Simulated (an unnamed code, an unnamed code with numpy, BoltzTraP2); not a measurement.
# SiC (Moissanite 3C): |S| of holes against n = N_ionised, fitted and tested on a withheld row

System: SiC (Moissanite 3C), 1 Si and 1 C in the cell, space group F-43m. Cell as run: a = 3.061, b = 3.061, c = 3.061 Å, angles 60.0, 60.0, 60.0°, 2 atoms. From the study “SiC (Moissanite 3C): polar coupling, polarons and model mobilities”.

Method: DFT LDA, scalar-relativistic, plane waves, PAW (unnamed code). Settings shared by all rows: cutoff 420 eV. The relaxation-time mobilities include in-scattering, computed again from the inputs after a first pass without it. The continuum model cannot tell whether a carrier traps itself on a few atoms, as holes do in many halides and oxides. Two models stand side by side: the polaron model dresses the carrier and counts polar modes alone, while the relaxation-time model keeps the bare mass and adds acoustic and impurity scattering, so their mobilities need not agree. Hellwarth's formula also reads low where kT is well under the phonon energy, by about 3kT/2ħω. These are closed-form models on parabolic, isotropic bands, good for trends.

Parabolic valleys; elastic rates added, polar scattering with in-scattering (Rode's ladder).

Results; the value marked ? is withheld:

| n = N_ionised (cm⁻³) | \|S\| of holes (μV/K) |
| --- | --- |
| 1.000e15 | ? |
| 1.000e16 | 1007 |
| 1.000e17 | 819 |
| 1.000e18 | 641 |
| 1.000e19 | 461 |
| 1.000e20 | 253 |

**Question.** Choose a law, fit it, and give the withheld |S| of holes (n = N_ionised = 1.000e15 cm⁻³).

**Law.** For a non-degenerate semiconductor the Seebeck coefficient moves by (k/e) ln 10 = 198 μV/K for each decade of carriers, a straight line in log10 n. Only rows with |S| over 200 μV/K (a picked bound, near the onset of degeneracy) and past any maximum of |S| are used. In symbols, S = c0 + c1 log10 n, with |S| of holes in μV/K.

**Fit.** Least squares on 5 rows: the means are 18 for log10 n and 636.2 for the value; the sums about the means are Sxx = 10 and Sxy = -1866. So c1 = Sxy/Sxx = -186.6 and c0 = 636.2 − c1 × 18 = 3995.

| n = N_ionised (cm⁻³) | log10 n | computed | fit | computed − fit |
| --- | --- | --- | --- | --- |
| 1.000e16 | 16 | 1007 | 1009.4 | -2.4 |
| 1.000e17 | 17 | 819 | 822.8 | -3.8 |
| 1.000e18 | 18 | 641 | 636.2 | 4.8 |
| 1.000e19 | 19 | 461 | 449.6 | 11.4 |
| 1.000e20 | 20 | 253 | 263.0 | -10.0 |

The slope is -187 μV/K a decade, 94 % of the non-degenerate 198.

**Prediction.** At n = N_ionised = 1.000e15 cm⁻³, log10 n = 15, so the law predicts 1196.0 μV/K. The computed value is 1203 μV/K, 7.0 above the prediction (0.6 % of it). The row lies beyond the fitted rows, so this is an extrapolation. The miss is about equal to the rms residual of the fit, 7.4.

Measured cost of this study's runs, whether or not they are used above (LDA, SiC, 2 atoms), all on 2 threads of Arm Neoverse V2, shared host:

| program | run | k-mesh | cutoff | dense mesh | runs | wall time |
| --- | --- | --- | --- | --- | --- | --- |
| unnamed code | SCF | 8×8×8 | 420 eV | – | 2 | 0.4 to 2.3 s each |
| unnamed code | cell relaxation | 10×10×10 | 420 eV | – | 2 | 1.1 to 3.8 s each |
| unnamed code | SCF, dense-mesh levels and bands, from a saved state | 10×10×10 | 420 eV | 24×24×24 | 1 | 3.6 s |
| unnamed code | SCF and states at listed k-points, from a saved state | 10×10×10 | 420 eV | – | 1 | 1.4 s |
| BoltzTraP2 | BoltzTraP2 interpolation and integration | – | – | 24×24×24 | 1 | 6.4 s |
| unnamed code | SCF and states at listed k-points | 8×8×8 | 420 eV | – | 4 | 0.63 to 0.98 s each |
| unnamed code | relaxation of atoms and states at listed k-points | 8×8×8 | 420 eV | – | 2 | 3 s each |
| unnamed code | DFPT phonons | 10×10×10 | 420 eV | – | 1 | 10 s |

[Hosts, paths, dates, database ids (printed as entryN), source tags and the programs' standing remarks are cut or masked in the printed files.]
